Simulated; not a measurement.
# The hydrogen interstitial H_i (bond centre, by O) in Al2O3 (R-3c) at charge −1, part 2 of 2

One charge state (−1) of a hydrogen interstitial in Al2O3 (R-3c), run in a cell of 80 host atoms with 1 H put in.

Plane-wave PAW DFT, PBE; relaxation and single points of a defect supercell at fixed charge in a uniform background.

So far: The structure; Relaxing the atoms, PBE.

### 3. Single point on the relaxed structure

Level of this step: plane-wave PAW DFT, PBE; single point of a charged defect supercell on the structure relaxed with PBE; PAW set soft_1.

This run also reports how far each state near the gap is spread.

Contents of qm1.point/input.yaml:

```yaml
crystal:
  checkpoint: "../qm1.relax_smeared.run"
  host: checkpoint
total_charge: -1
basis:
  ecutwfc: 420
  xc_grid: 2
hamiltonian:
  xc: pbe
  pseudopotentials: { kind: paw, paw: { folder: soft_1 } }
kpoints:
  mp_grid: { grid: [1, 1, 1] }
scf:
  occupations: { method: fermi_dirac, width: 0.01 }
  max_iter: 80
output:
  forces: true
  eigenvalues: true
  charged_corrections:
    epsilon: [3.29, 3.29, 3.26]
    static_epsilon: [9.66, 9.66, 11.75]
    defect_position: [0.525524, 0.35206, 0.448988]
  eigenstates: { localisation: true }
  populations: true
  band_densities: [{ bands: [v1, v1] }, { bands: [c1, c1] }]
  write_density: true
  write_potential: true
  volumetric_format: npy
  elf: true
checkpoint:
  read: "../qm1.relax_smeared.run"
  write: "../qm1.point.run"
  compress: false
  write_wavefunctions: false
  write_every: 100000
```

Launch:

```console
dft run input.yaml --threads 4 --pin off --max-ram 7536MiB --backend cpu --events-out ev --progress --plain --runs-dir out
```

Numbers of over 12 decimals in the logs are rounded to 6 here.

What it wrote:

```text
[...]
crystal.checkpoint: the structure is that of <dir>, a `relax` run, at its step 15: its result, under pbe at a charge of -1 e; 81 atoms read, 0 with a starting moment; crystal.structure_sha256 for this input is
[...]
Crystal: 81 atoms, lattice volume = 700.532 Å³
Basis set: ecut = 420 eV, 13721 PW (Γ), exchange–correlation on 144×144×144 points (8 copies of the dense FFT grid, shifted against one another)
Bands: 274, of which v1, the nominal top of the filled ones, is band 193 counted from 1 (192 counted from 0)
Symmetry: 1 space group operations
[...]
k-points: 1
[...]
SCF iter   1: F=—  HF=-44558.364460 eV  |F-HF|=—  |Δ(HF+E_count)|=         —  Δρ=1.04e-6  dr2=6.63e-9  ethr=5.40e-12  ⟨swp⟩=5.0  Hψ=650  notcnv=0
[...]
SCF iter   2: F=-44558.364460 eV  HF=-44558.364460 eV  |F-HF|=2.69e-10  |Δ(HF+E_count)|=  1.38e-10  Δρ=5.27e-7  dr2=1.99e-9  ethr=1.72e-12  ⟨swp⟩=7.0  Hψ=1170  notcnv=0
SCF 1 converged in 2 iterations: F = -44558.364460 eV  dr2 = 1.99e-9
[...]
SCF converged after 2 iterations
Free energy (F): -44558.364460 eV
[...]
Internal energy: -44558.364460 eV  (E = F + TS)
E sigma→0 (E₀):  -44558.364460 eV
Fermi energy:    11.657324 eV
[...]
--- Forces (eV/Å), atoms counted from 1 ---
  atom   1  Al     0.00028987    -0.00104467     0.00005435
  atom   2  Al     0.00010313     0.00007642     0.00108568
  [... 15 atoms left out ...]
  atom  18  O     -0.00066498    -0.00049501    -0.00059067
  [... 1 atom left out ...]
  atom  20  O     -0.00024778     0.00089708     0.00008112
  [... 5 atoms left out ...]
  atom  26  O      0.00023683     0.00032767    -0.00071695
  [... 14 atoms left out ...]
  atom  41  Al    -0.00013136    -0.00020884    -0.00058763
  [... 5 atoms left out ...]
  atom  47  O      0.00017355     0.00007373    -0.00017702
  [... 1 atom left out ...]
  atom  49  O     -0.00142720    -0.00003832    -0.00024589
  [... 3 atoms left out ...]
  atom  53  Al    -0.00044736     0.00093254     0.00133965
  atom  54  Al     0.00004438     0.00040214    -0.00052715
  [... 26 atoms left out ...]
  atom  81  H      0.00110997    -0.00084436    -0.00035395
  max |Σ_I F_I| component: 6.36e-6 eV/Å
[...]
F Makov-Payne    = n/a  (the rows are of the electrons' constant alone; dft place-levels tells what screens the charge)
[...]
--- Band table (eV) ---
[...]
--- Löwdin populations: 81 sites ---
  site symbol       q [e]
     0     Al      1.7446
     1     Al      1.7866
  [... 15 atoms left out ...]
    17      O      6.7960
  [... 1 atom left out ...]
    19      O      6.7958
  [... 5 atoms left out ...]
    25      O      6.7958
  [... 14 atoms left out ...]
    40     Al      1.7298
  [... 5 atoms left out ...]
    46      O      6.7960
  [... 1 atom left out ...]
    48      O      6.7958
  [... 3 atoms left out ...]
    52     Al      1.7348
    53     Al      1.7298
  [... 26 atoms left out ...]
    80      H      1.3211
  spilling = 0.007655 (of n_electrons = 386.000000)
--- Band densities, each state counted as filled ---
  window                                       electrons  max residual (eV)  cut levels
  bands: [v1, v1]                               2.000000            5.9e-10           0
  bands: [c1, c1]                               2.000000             7.6e-6           0
```

Run time: 3.8 s. Hardware: 4 threads of Arm Neoverse V2, shared host; peak memory 0.88 GiB.

States next to the filling edge at the first k-point, on the run's own zero (eigenstates.tsv). The participation number counts the atoms that a state is spread over, of 81; bands count from 0.

```
spin  band  energy (eV)  occupation  participation  largest share on  share
both   187        7.158        2.00           27.8               O18   0.08
both   188        7.225        2.00           26.9               O18   0.06
both   189        7.352        2.00           47.2               O47   0.04
both   190        7.352        2.00           47.2               O25   0.04
both   191        7.367        2.00           53.2               O18   0.03
both   192        9.960        2.00            4.1               H81   0.46
both   193       13.354        0.00           79.9               H81   0.01
both   194       15.487        0.00           33.2               Al2   0.09
both   195       15.801        0.00           76.2               O16   0.02
both   196       16.100        0.00           54.8               Al2   0.05
both   197       16.286        0.00           38.1               O20   0.06
```

Under PBE at the zone centre alone, the highest filled state is spread over 4 of 81 atoms, and the lowest empty one, 3.39 eV above it, is spread over 80 of 81 atoms.

Valence electrons by atom (Löwdin), nearest atoms first, with the excess over far atoms of the same element, which can also hold differences between inequivalent host sites (the log counts sites from 0):

```
atom  distance from the centre (Å)  electrons  excess
 Al2                          0.85      1.787   0.052
 O49                          1.05      6.796   0.001
 H81                          1.71      1.321       -
 O18                          2.15      6.796   0.001
 O47                          2.21      6.796   0.001
Al53                          2.28      1.735   0.000
 O20                          2.36      6.796   0.001
 O26                          2.37      6.796   0.001
```

Smooth density of the highest filled band in the bc plane at fractional x = 0.526, through the centre, with atoms of O and Al and H within 0.45 Å of it.

Ten steps, logarithmic in the rise over the least value, from '_' (0.00 × 1e-1 Å⁻³) to '@' (8.46 × 1e-1 Å⁻³), each cell a mean:
```
__________________________________________________________
__________________________________________________________
______________......______________________________________
______________..::--::..__________________________________
______________..--++==::__________________________________
________________..==**--__________________________________
__________________::**##==..______________________________
__________________..==**++::______________________________
______________________......______________________________
____________________..--======::__________________________
____________________::==**####**--..______________________
________________......==##@@@@%%**--______________________
__________________..__::**%%@@@@##++::____________________
________________________--++####**++::____________________
__________________________::======--::____________________
______________________________......______________________
______________________________..--==::____________________
________________________________--====..__________________
____________________________________..____________________
__________________________________..::::..________________
__________________________________....::....______________
______________________________________....________________
__________________________________________________________
__________________________________________________________
```
Columns run along b (10.4 Å), rows up along c (10.4 Å). Atoms in or near the plane, at fractional coordinates: O at (0.12, 0.28), O at (0.12, 0.78), O at (0.64, 0.26), O at (0.62, 0.78), Al at (0.07, 0.07), O at (0.37, 0.22), Al at (0.07, 0.57), O at (0.36, 0.74), Al at (0.57, 0.07), O at (0.87, 0.22), Al at (0.56, 0.56), O at (0.87, 0.72), H at (0.50, 0.50).

Smooth density of the lowest empty band in the bc plane at fractional x = 0.526, through the centre, with atoms of O and Al and H within 0.45 Å of it.

Values in units of 1e-2 Å⁻³, 13 rows by 16 columns, each cell a mean:
```
0.4 0.3 0.2 0.2 0.1 0.1 0.3 0.5 0.4 0.4 0.4 0.3 0.3 0.1 0.3 0.4
0.2 0.1 0.2 0.1 0.0 0.1 0.3 0.4 0.2 0.2 0.3 0.3 0.3 0.4 0.4 0.4
0.1 0.5 0.2 0.2 0.2 1.5 0.3 0.2 0.1 0.5 0.2 0.3 0.1 0.4 0.3 0.4
0.2 0.3 0.3 0.2 0.2 0.8 0.5 0.1 0.3 0.4 0.3 0.2 0.2 1.4 2.2 0.2
0.3 0.3 0.2 0.2 0.3 0.1 0.0 0.1 0.3 0.5 0.3 0.1 0.3 0.2 0.5 0.1
0.6 0.4 0.3 0.3 0.1 0.0 0.2 0.7 0.3 0.2 0.6 0.3 0.1 0.1 0.2 0.3
0.5 0.5 0.3 0.3 0.2 0.1 0.2 2.0 2.1 0.2 0.2 0.4 0.1 0.0 0.3 0.5
0.3 0.3 0.3 0.2 0.3 0.4 0.2 0.2 0.6 0.2 0.1 0.3 0.3 0.2 0.3 0.5
0.1 0.2 0.2 0.3 0.1 0.2 0.4 0.3 0.0 0.0 0.1 0.3 0.1 0.1 0.3 0.4
0.2 0.7 0.4 0.2 0.1 1.3 1.1 0.2 0.2 0.1 0.2 0.2 0.1 1.2 1.1 0.2
0.4 0.2 0.1 0.1 0.3 0.5 1.6 0.2 0.2 0.1 0.3 0.1 0.2 0.5 1.8 0.2
0.4 0.4 0.4 0.2 0.1 0.2 0.1 0.2 0.4 0.2 0.1 0.0 0.1 0.1 0.1 0.2
0.5 0.5 0.3 0.3 0.1 0.1 0.3 0.4 0.6 0.5 0.3 0.2 0.0 0.0 0.2 0.4
```
Columns run along b (10.4 Å), rows up along c (10.4 Å). Atoms in or near the plane, at fractional coordinates: O at (0.12, 0.28), O at (0.12, 0.78), O at (0.64, 0.26), O at (0.62, 0.78), Al at (0.07, 0.07), O at (0.37, 0.22), Al at (0.07, 0.57), O at (0.36, 0.74), Al at (0.57, 0.07), O at (0.87, 0.22), Al at (0.56, 0.56), O at (0.87, 0.72), H at (0.50, 0.50).

Electrostatic potential energy in the bc plane at fractional x = 0.526, through the centre, with atoms of O and Al and H within 0.45 Å of it. With pseudopotentials it is smooth inside the atoms' cores, unlike the true potential.

Ten even steps from '_' (-25 eV) to '@' (13 eV), each cell a mean:
```
@@@@@@%%%%%%%%%%%%######%%@@@@@@@@%%%%##%%%%%%######%%@@@@
@@@@@@@@@@@@@@@@%%##++++##%%@@@@@@@@@@@@@@@@%%##**++**%%@@
@@@@@@@@@@@@@@@@@@%%++++++##@@@@@@@@@@@@@@@@@@%%**++++**%%
%%%%%%@@@@@@@@@@@@%%##**++**%%@@@@@@@@@@@@@@@@@@%%**++**##
%%++--++%%@@@@@@**::--**####%%%%====##@@@@@@@@##**######%%
%%**..__--%%%%%%++____..**%%@@%%==__::**%%%%%%==____==%%%%
%%%%**::::##%%%%%%--____::##%%%%%%==::++%%%%%%**______==%%
**++**####%%%%%%%%%%++::--##******%%%%%%%%%%%%%%**..__::##
++++++++##%%@@@@@@@@@@@@%%##++++++++##@@@@@@@@@@@@%%**####
**++##**++##@@@@@@@@@@@@@@%%****%%##++##@@@@@@@@@@@@@@@@%%
%%++****++++%%@@@@@@@@@@@@%%##++##%%++++%%@@@@@@@@@@@@@@@@
@@%%**++++**%%%%%%%%%%@@@@**==****++++++##%%%%##%%@@@@@@@@
@@@@@@%%%%%%%%@@%%##****##%%==**%%##**##%%%%%%######%%@@@@
@@@@@@@@@@@@@@@@%%##++++++##%%@@@@@@@@@@@@@@@@%%**++**%%@@
@@@@@@@@@@@@@@@@@@%%**++==++%%@@@@@@@@@@@@@@@@%%##++++**%%
%%%%%%@@@@@@@@@@@@@@%%##++++##@@@@@@@@@@@@@@@@@@%%##****##
%%**--==%%%%@@@@%%****%%%%##%%%%##**%%@@@@@@@@##++##%%##%%
%%##..__--%%%%%%##..__..**%%%%%%++..::**%%%%%%==____==%%%%
%%%%**::::##%%%%%%--____..##%%%%##--__--##%%%%##______==%%
++++**####%%%%%%%%%%==..__++##++++******%%%%%%%%**::__::##
++++++++**%%@@@@@@@@@@%%####**++++++++%%@@@@@@@@@@%%######
**++####++##@@@@@@@@@@@@@@@@##++##%%++++%%@@@@@@@@@@@@@@%%
%%**++**++++%%%%@@@@@@@@@@@@@@**++****==##%%@@@@@@@@@@@@@@
@@%%##++++**%%%%%%##%%@@@@@@@@@@##**++++##%%%%%%%%@@@@@@@@
```
Columns run along b (10.4 Å; values clipped at the 3rd and 97th percentile), rows up along c (10.4 Å). Atoms in or near the plane, at fractional coordinates: O at (0.12, 0.28), O at (0.12, 0.78), O at (0.64, 0.26), O at (0.62, 0.78), Al at (0.07, 0.07), O at (0.37, 0.22), Al at (0.07, 0.57), O at (0.36, 0.74), Al at (0.57, 0.07), O at (0.87, 0.22), Al at (0.56, 0.56), O at (0.87, 0.72), H at (0.50, 0.50).

From the caveats of place-levels on the PBE run of this state at the zone centre alone, each cut to its opening words:

- charge −1: its only k-point is the zone centre, where a defect's energies can be off by tenths of an eV or more
- charge −1: the far atoms show a dipole or second moment of the defect's charge, for which the correction takes or leaves out 0.122 eV: further moments aren't read, and [...]
- charge −1: its displacements don't fall off away from the defect: farther atoms stand 0.025 Å off the host's places

### 4. Summary of results

* charge: −1
* total moment: none, the run has no spin polarisation
* energy gained in the first finished relaxation of this state as set up: 14.54 eV, from the start as set up
* largest displacement from the places given at the start: 1.71 Å
* neighbours of H81: Al 1.67, Al 1.67, O 2.15, O 2.15, O 2.15, O 2.15, O 2.15, O 2.15 Å
* correction by place-levels, image charge and alignment (PBE): 0.13 eV
* highest filled state at the first k-point: spread over 4 of 81 atoms
* lowest empty state at the first k-point: 3.39 eV above it, spread over 80 of 81 atoms

In words: At charge −1 the cell relaxes by 14.54 eV from its start (a figure that depends in part on that start) in its first finished relaxation; after the last one (PBE) atoms stand up to 1.71 Å from the places given at the start; at the first k-point the highest filled state is spread over 4 of 81 atoms and the lowest empty one lies 3.39 eV above it. place-levels (PBE) holds charge −1 at 0 μB, and puts (+1/−1) at 4.16 eV above the valence top, with a gap of 5.85 eV. The energy fell by 14.535 eV from the randomly displaced start; against the sites as typed, H81 ends farthest off, by 1.71 Å, once the mean shift is taken out. H81 ends 1.71 Å from where it was put, so the defect's name tells the start alone. Against a neutral run at the same places, place-levels reads the difference in charge as narrow (0.97 Å where it is widest against the cell, wide from 1.37 Å); the carrier so read can be that of either run. Limits: sampling at the zone centre alone can move energies of charged and open-shell states by tenths of an eV or more in cells of this size; PBE makes the gap too small and tends to spread out bound carriers.

[Logs are printed without paths, hosts, clocks, repeated set-up lines and the standing remarks that a program may print on its own settings, such as how far it seeks lower states.]

[Hosts, paths, dates, database ids (printed as entryN), source tags and the programs' standing remarks are cut or masked in the printed files.]

[A defect's name tells the site on which it was built; relaxed atoms can leave that site.]

[For some hosts the program warned that the k-mesh of the response run may be too coarse for force constants and the static dielectric constant; such warnings are not shown here.]
